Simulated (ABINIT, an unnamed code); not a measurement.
# Aluminum (Fm-3m): phonons and their coupling to the electrons, part 4 of 5

Aim: phonons of metallic Aluminum (Fm-3m) and how strongly they couple to the electrons.

ABINIT 10.8.3; DFT PBE, scalar-relativistic, plane waves, PseudoDojo norm-conserving pseudopotentials.

So far, electron-phonon coupling constant: step 9 (coupling on the Fermi surface) 0.396. Also logarithmic mean frequency weighted by the coupling (K): step 9 327. The relaxed cell has a = 4.035 Å (conventional setting).

## 10. Electron-phonon sums

The same sum with Gaussians of 0.14 eV shows how far λ hangs on the way of summing.

File eph.abi:

```
# electron-phonon driver
optdriver 7
eph_task 1
getwfk_filepath "nscfo_WFK"
getddb_filepath "all_DDB"
getdvdb_filepath "all_DVDB"
ddb_ngqpt 4 4 4
eph_intmeth 1
eph_fsmear 0.005
eph_fsewin 0.15
symdynmat 0
dipdip 0
dipquad 0
quadquad 0
ph_ngqpt 12 12 12
ph_nqshift 1
ph_qshift 0.0 0.0 0.0
ph_intmeth 1
ph_smear 3.0 meV
ph_ndivsm 8
ph_nqpath 3
ph_qpath 
    0.0 0.0 0.0
    0.5 0.0 0.5
    0.625 0.25 0.625
prtphdos 0

# basis, mesh and filling
ecut 16.0
ngkpt 32 32 32
nshiftk 1
shiftk 0.0 0.0 0.0
istwfk *1
occopt 7
tsmear 0.01
nband 6
nstep 100
diemac 1000000.0
prtebands 0
prtgsr 0

# cell and atoms
acell 3*1.0 Angstrom
rprim 
    0.0 2.017713913 2.017713913
    2.017713913 0.0 2.017713913
    2.017713913 2.017713913 0.0
ntypat 1
znucl 13
natom 1
typat 1
xred 
    0.0 0.0 0.0
pp_dirpath "./pseudo"
pseudos "Al.upf"
```

Run with:

```sh
$ OMP_NUM_THREADS=1 mpirun -n 4 abinit eph.abi > eph.log
```

eph.abo, the main output file:

```text
[banners, grids, parts of the stress and lines that vanish by symmetry left out]
- input  file    -> eph.abi
- output file    -> eph.abo
- root for input  files -> ephi
- root for output files -> epho

 Symmetries : space group Fm -3 m (#225); Bravais cF (face-center cubic)
================================================================================
 Values of the parameters that define the memory need of the present run
     intxc =       0    ionmov =       0      iscf =       7    lmnmax =       6
     lnmax =       6     mgfft =      20  mpssoang =       3    mqgrid =    3001
     natom =       1  nloc_mem =       1    nspden =       1   nspinor =       1
    nsppol =       1      nsym =      48    n1xccc =    2501    ntypat =       1
    occopt =       7   xclevel =       2
-    mband =           6        mffmem =           1         mkmem =         225
       mpw =         349          nfft =        8000          nkpt =         897
================================================================================
================================================================================

--------------------------------------------------------------------------------
------------- Echo of variables that govern the present computation ------------
--------------------------------------------------------------------------------
-
- outvars: echo of selected default values
-   iomode0 =  0 , fftalg0 =312 , wfoptalg0 =  0
-
- outvars: echo of global parameters not present in the input file
-  max_nthreads =    1
-
 -outvars: echo values of preprocessed input variables --------
            acell      1.8897261259E+00  1.8897261259E+00  1.8897261259E+00 Bohr
              amu      2.69815390E+01
        ddb_ngqpt        4    4    4
           dipdip           0
          dipquad           0
             ecut      1.60000000E+01 Hartree
       eph_fsewin      1.50000000E-01 Hartree
       eph_fsmear      5.00000000E-03 Hartree
      eph_intmeth           1
-          fftalg         312
           istwfk        1    0    0    0    0    0    0    0    0    0
                         0    0    0    0    0    0    1    0    0    0
                         0    0    0    0    0    0    0    0    0    0
                         0    0    0    0    0    0    0    0    0    0
                         0    0    0    0    0    0    0    0    0    0
                       outvar_i_n : Printing only first  50 k-points.
              ixc     -101130
              kpt      0.00000000E+00  0.00000000E+00  0.00000000E+00
                       3.12500000E-02  0.00000000E+00  0.00000000E+00
                       6.25000000E-02  0.00000000E+00  0.00000000E+00
                       9.37500000E-02  0.00000000E+00  0.00000000E+00
                       [...]
                       outvar_i_n : Printing only first  50 k-points.
         kptrlatt       32    0    0      0   32    0      0    0   32
          kptrlen      1.72553365E+02
P           mkmem         225
            natom           1
            nband           6
            ngfft          20      20      20
             nkpt         897
            nstep         100
             nsym          48
           ntypat           1
              occ      2.000000  1.000000  0.000000  0.000000  0.000000  0.000000
                       2.000000  1.000000  0.000000  0.000000  0.000000  0.000000
                       2.000000  1.000000  0.000000  0.000000  0.000000  0.000000
                       2.000000  1.000000  0.000000  0.000000  0.000000  0.000000
                       [...]
                       prtocc : prtvol=0, do not print more k-points.
           occopt           7
        optdriver           7
       ph_intmeth        1
        ph_ndivsm           8
         ph_ngqpt       12   12   12
        ph_nqpath           3
         ph_smear      1.10247967E-04 Hartree
        prtebands           0
           prtgsr           0
         prtphdos           0
         quadquad           0
            rprim      0.0000000000E+00  2.0177139130E+00  2.0177139130E+00
                       2.0177139130E+00  0.0000000000E+00  2.0177139130E+00
                       2.0177139130E+00  2.0177139130E+00  0.0000000000E+00
          spgroup         225
        symdynmat        0
           symrel      1  0  0   0  1  0   0  0  1      -1  0  0   0 -1  0   0  0 -1
                       0 -1  1   0 -1  0   1 -1  0       0  1 -1   0  1  0  -1  1  0
                      -1  0  0  -1  0  1  -1  1  0       1  0  0   1  0 -1   1 -1  0
                       0  1 -1   1  0 -1   0  0 -1       0 -1  1  -1  0  1   0  0  1
                       [...]
            typat      1
              wtk        0.00003    0.00024    0.00024    0.00024    0.00024    0.00024
                         0.00024    0.00024    0.00024    0.00024    0.00024    0.00024
                         0.00024    0.00024    0.00024    0.00024    0.00012    0.00018
                         0.00073    0.00073    0.00073    0.00073    0.00073    0.00073
                       [...]
                       outvars : Printing only first  50 k-points.
            znucl       13.00000

================================================================================

 chkinp: Checking input parameters for consistency.

================================================================================
== DATASET  1 ==================================================================
-   mpi_nproc: 4, omp_nthreads: 1 (-1 if OMP is not activated)

--- !DatasetInfo
iteration_state: {dtset: 1, }
dimensions: {natom: 1, nkpt: 897, mband: 6, nsppol: 1, nspinor: 1, nspden: 1, mpw: 349, }
cutoff_energies: {ecut:  16.0, pawecutdg:  -1.0, }
electrons: {nelect:   3.00000000E+00, charge:   0.00000000E+00, occopt:   7.00000000E+00, tsmear:   1.00000000E-02, }
meta: {optdriver: 7, eph_task: 1, }
...

 mkfilename: getwfk from: nscfo_WFK

 mkfilename: getddb from: all_DDB

 mkfilename: getdvdb from: all_DVDB

- Reading GS states from WFK file: nscfo_WFK
- Reading DDB from file: all_DDB
- Reading DVDB from file: all_DVDB

  ==== Info on the Cryst% object ====
 Real(R)+Recip(G) space primitive vectors, cartesian coordinates (Bohr,Bohr^-1):
 R(1)=  0.0000000  3.8129267  3.8129267  G(1)= -0.1311329  0.1311329  0.1311329
 R(2)=  3.8129267  0.0000000  3.8129267  G(2)=  0.1311329 -0.1311329  0.1311329
 R(3)=  3.8129267  3.8129267  0.0000000  G(3)=  0.1311329  0.1311329 -0.1311329
 Unit cell volume ucvol=  1.1086778E+02 bohr^3
 Angles (23,13,12)=  6.00000000E+01  6.00000000E+01  6.00000000E+01 degrees
 Time-reversal symmetry is present
 Reduced atomic positions [iatom, xred, symbol]:
    1)    0.0000000  0.0000000  0.0000000  Al

 DDB file with 8 blocks has been read.
- Cannot find dielectric tensor and Born effective charges in DDB file: all_DDB
 Values initialized with zeros.
- Cannot find quadrupole tensor in DDB file: all_DDB
 Values initialized with zeros.
       Homogeneous q point set in the B.Z.
 Grid q points  :       64
  1)   0.00000000E+00  0.00000000E+00  0.00000000E+00
  2)   2.50000000E-01  0.00000000E+00  0.00000000E+00
  3)   5.00000000E-01  0.00000000E+00  0.00000000E+00
  4)  -2.50000000E-01  0.00000000E+00  0.00000000E+00
  5)   0.00000000E+00  2.50000000E-01  0.00000000E+00
  6)   2.50000000E-01  2.50000000E-01  0.00000000E+00
  7)   5.00000000E-01  2.50000000E-01  0.00000000E+00
  8)  -2.50000000E-01  2.50000000E-01  0.00000000E+00
  9)   0.00000000E+00  5.00000000E-01  0.00000000E+00
 10)   2.50000000E-01  5.00000000E-01  0.00000000E+00
 11)   5.00000000E-01  5.00000000E-01  0.00000000E+00
 12)  -2.50000000E-01  5.00000000E-01  0.00000000E+00
 13)   0.00000000E+00 -2.50000000E-01  0.00000000E+00
 14)   2.50000000E-01 -2.50000000E-01  0.00000000E+00
[...]
58)   2.50000000E-01  5.00000000E-01 -2.50000000E-01
 59)   5.00000000E-01  5.00000000E-01 -2.50000000E-01
 60)  -2.50000000E-01  5.00000000E-01 -2.50000000E-01
 61)   0.00000000E+00 -2.50000000E-01 -2.50000000E-01
 62)   2.50000000E-01 -2.50000000E-01 -2.50000000E-01
 63)   5.00000000E-01 -2.50000000E-01 -2.50000000E-01
 64)  -2.50000000E-01 -2.50000000E-01 -2.50000000E-01

 The interatomic forces have been obtained

--- Pseudopotential description ------------------------------------------------
- pspini: atom type   1  psp file is ./pseudo/Al.upf

   1.22442163E+01                                ecore*ucvol(ha*bohr**3)
--------------------------------------------------------------------------------

 Linear tetrahedron method.
 Mesh step:  10.0 (meV) with npts: 3373
 From emin:  -4.6 to emax:  29.1 (eV)
 Number of k-points in the IBZ: 897
 Fermi level:   6.99492481E+00 (eV)
 Total electron DOS at Fermi level in states/eV:   3.87864877E-01
 Total number of electrons at eF:    3.0

- Writing electron DOS to file: epho_EDOS

 ==== Fermi surface info ====
 FS integration done with gaussian method and broadening:  0.1 (meV)
 Total number of k-points in the full mesh: 32768
 For spin: 1
    Number of BZ k-points close to the Fermi surface: 28099 [ 85.8 %]
    Maximum number of bands crossing the Fermi level: 4
    min band: 1
    Max band: 4

 q-point =    0.000000E+00    0.000000E+00    0.000000E+00
 Mode number    Frequency (Ha)  Linewidth (Ha)  Lambda(q,n)
    1        0.000000E+00    0.000000E+00    0.000000E+00
    2        0.000000E+00    0.000000E+00    0.000000E+00
    3        0.000000E+00    0.000000E+00    0.000000E+00

 q-point =    2.500000E-01    0.000000E+00    0.000000E+00
 Mode number    Frequency (Ha)  Linewidth (Ha)  Lambda(q,n)
    1        5.061212E-04    6.165043E-07    7.258485E-02
    2        5.061212E-04    6.165041E-07    7.258483E-02
    3        1.047705E-03    8.006559E-06    2.199817E-01

 q-point =    5.000000E-01    0.000000E+00    0.000000E+00
 Mode number    Frequency (Ha)  Linewidth (Ha)  Lambda(q,n)
    1        6.357079E-04    1.108151E-06    8.269951E-02
    2        6.357079E-04    1.108151E-06    8.269948E-02
    3        1.471348E-03    9.549209E-06    1.330318E-01

 q-point =    2.500000E-01    2.500000E-01    0.000000E+00
 Mode number    Frequency (Ha)  Linewidth (Ha)  Lambda(q,n)
    1        6.319416E-04    1.437547E-06    1.085643E-01
    2        6.319416E-04    1.437547E-06    1.085643E-01
    3        1.097048E-03    9.880920E-06    2.476082E-01

 q-point =    5.000000E-01    2.500000E-01    0.000000E+00
 Mode number    Frequency (Ha)  Linewidth (Ha)  Lambda(q,n)
    1        7.870760E-04    2.304666E-06    1.122002E-01
    2        1.007585E-03    2.979951E-06    8.852483E-02
[...]
q-point =   -2.500000E-01    2.500000E-01    0.000000E+00
 Mode number    Frequency (Ha)  Linewidth (Ha)  Lambda(q,n)
[...]
3        1.255764E-03    1.377136E-05    2.633780E-01

 q-point =    5.000000E-01    5.000000E-01    0.000000E+00
 Mode number    Frequency (Ha)  Linewidth (Ha)  Lambda(q,n)
    1        8.977750E-04    4.204015E-06    1.573071E-01
    2        8.977750E-04    4.204015E-06    1.573071E-01
    3        1.467460E-03    1.026805E-05    1.438050E-01

 q-point =   -2.500000E-01    5.000000E-01    2.500000E-01
 Mode number    Frequency (Ha)  Linewidth (Ha)  Lambda(q,n)
    1        9.910166E-04    2.796024E-06    8.586141E-02
    2        1.227841E-03    1.104726E-05    2.209985E-01
    3        1.227841E-03    1.104726E-05    2.209984E-01

 lambda=   0.3908

== END DATASET(S) ==============================================================
================================================================================

 -outvars: echo values of variables after computation
            acell      1.8897261259E+00  1.8897261259E+00  1.8897261259E+00 Bohr
           etotal      0.0000000000E+00
            fcart      0.0000000000E+00  0.0000000000E+00  0.0000000000E+00
           strten      0.0000000000E+00  0.0000000000E+00  0.0000000000E+00
================================================================================
```

Read from the output:

```yaml
electron_phonon_coupling_constant: 0.3908
logarithmic_mean_frequency_weighted_by_the_coupling: 321.3 K
```

Couplings of single modes at the solved wavevectors; frequencies and widths converted from Hartree. Mode couplings:

```tsv
q (fractions)	mode	frequency (cm⁻¹)	lambda	linewidth (GHz)
0.25 0 0	1	111.1	0.0726	4.06
0.25 0 0	2	111.1	0.0726	4.06
0.25 0 0	3	229.9	0.22	52.68
0.5 0 0	1	139.5	0.0827	7.29
0.5 0 0	2	139.5	0.0827	7.29
0.5 0 0	3	322.9	0.133	62.83
0.25 0.25 0	1	138.7	0.1086	9.46
0.25 0.25 0	2	138.7	0.1086	9.46
0.25 0.25 0	3	240.8	0.2476	65.01
0.5 0.25 0	1	172.7	0.1122	15.16
0.5 0.25 0	2	221.1	0.0885	19.61
0.5 0.25 0	3	293.8	0.1574	61.54
-0.25 0.25 0	1	154.8	0.0181	1.96
-0.25 0.25 0	2	216.2	0.1329	28.15
-0.25 0.25 0	3	275.6	0.2634	90.61
0.5 0.5 0	1	197	0.1573	27.66
0.5 0.5 0	2	197	0.1573	27.66
0.5 0.5 0	3	322.1	0.1438	67.56
-0.25 0.5 0.25	1	217.5	0.0859	18.4
-0.25 0.5 0.25	2	269.5	0.221	72.69
-0.25 0.5 0.25	3	269.5	0.221	72.69
```

ω_log is not in the output file: it is worked out here from the mode couplings with the weights of the stars. The run also writes an interpolated α²F; it is smeared by 3 meV, which distorts soft spectra, and is not used here.

λ sums to 0.39 on the q mesh, where the acoustic modes at Γ count as zero, against 0.40 by tetrahedra; the strongest single coupling, 0.26, is that of mode 3 at q = (-0.25 0.25 0).

## 11. Electron-phonon sums

The same sum with Gaussians of 0.27 eV shows how far λ hangs on the way of summing.

Changes to eph.abi since step 10:

```diff
@@ -8,3 +8,3 @@
 eph_intmeth 1
-eph_fsmear 0.005
+eph_fsmear 0.01
 eph_fsewin 0.15
```

eph.abo, the main output file:

```text
[banners, grids, parts of the stress and lines that vanish by symmetry left out]
- input  file    -> eph.abi
- output file    -> eph.abo
- root for input  files -> ephi
[...]
Symmetries : space group Fm -3 m (#225); Bravais cF (face-center cubic)
[...]
mpw =         349          nfft =        8000          nkpt =         897
[...]
== DATASET  1 ==================================================================
[...]
cutoff_energies: {ecut:  16.0, pawecutdg:  -1.0, }
[...]
Total number of k-points in the full mesh: 32768
[...]
lambda=   0.4049
[...]
fcart      0.0000000000E+00  0.0000000000E+00  0.0000000000E+00
           strten      0.0000000000E+00  0.0000000000E+00  0.0000000000E+00
================================================================================

[key lines of the parts left out:]
Fermi level:   6.99492481E+00 (eV)
```

Numbers from this step:

| Quantity | Value |
| --- | --- |
| electron-phonon coupling constant | 0.4049 |
| logarithmic mean frequency weighted by the coupling | 322 K |

Couplings of single modes at the solved wavevectors; frequencies and widths converted from Hartree. Mode couplings:

```tsv
q (fractions)	mode	frequency (cm⁻¹)	lambda	linewidth (GHz)
0.25 0 0	1	111.1	0.0594	3.32
0.25 0 0	2	111.1	0.0594	3.32
0.25 0 0	3	229.9	0.2175	52.08
0.5 0 0	1	139.5	0.1075	9.48
0.5 0 0	2	139.5	0.1075	9.48
0.5 0 0	3	322.9	0.1914	90.4
0.25 0.25 0	1	138.7	0.1299	11.31
0.25 0.25 0	2	138.7	0.1299	11.31
0.25 0.25 0	3	240.8	0.2436	63.97
0.5 0.25 0	1	172.7	0.1161	15.69
0.5 0.25 0	2	221.1	0.0979	21.69
0.5 0.25 0	3	293.8	0.2037	79.64
-0.25 0.25 0	1	154.8	0.0298	3.23
-0.25 0.25 0	2	216.2	0.1351	28.62
-0.25 0.25 0	3	275.6	0.2076	71.41
0.5 0.5 0	1	197	0.1329	23.36
0.5 0.5 0	2	197	0.1329	23.36
0.5 0.5 0	3	322.1	0.1428	67.07
-0.25 0.5 0.25	1	217.5	0.087	18.65
-0.25 0.5 0.25	2	269.5	0.1944	63.95
-0.25 0.5 0.25	3	269.5	0.1944	63.95
```

ω_log is not in the output file: it is worked out here from the mode couplings with the weights of the stars. The run also writes an interpolated α²F; it is smeared by 3 meV, which distorts soft spectra, and is not used here.

λ sums to 0.40 on the q mesh, where the acoustic modes at Γ count as zero, against 0.40 by tetrahedra; the strongest single coupling, 0.24, is that of mode 3 at q = (0.25 0.25 0).

## 12. The ways of summing compared

On a dense enough mesh, tetrahedra and narrow Gaussians give the same coupling.

λ by way of summing:

```tsv
Fermi-surface sums	lambda (q mesh)	ω_log (K)
tetrahedra	0.3964	326.7
Gaussian 0.005 Ha	0.3908	321.3
Gaussian 0.01 Ha	0.4049	322
```

On the q mesh λ spans 0.39 to 0.40, so the totals agree within 4 %; the q mesh is not tested by this.

## 13. Transition temperature

The McMillan formula in Allen and Dynes' form turns λ and ω_log into an estimate; the Coulomb term μ* isn't computed, so a range is typed.

From lambda and omega_log of the tetrahedron sum on the q mesh; mu* is typed. Tc by μ*:

```tsv
mu*	Tc (K)
0.1	1.3
0.13	0.556
0.16	0.172
```

With λ = 0.40 (the sum on the mesh) the estimate falls from 1.3 to 0.17 K over the range of μ*; Tc hangs exponentially on λ, whose q mesh was not tested.

(Continued in part 5 of 5.)

[Host names and launcher messages were left out of these logs when they were recorded.]

[Logs are printed without paths, hosts, clocks, repeated set-up lines and the standing remarks that a program may print on its own settings, such as how far it seeks lower states.]

[Hosts, paths, dates, database ids (printed as entryN), source tags and the programs' standing remarks are cut or masked in the printed files.]
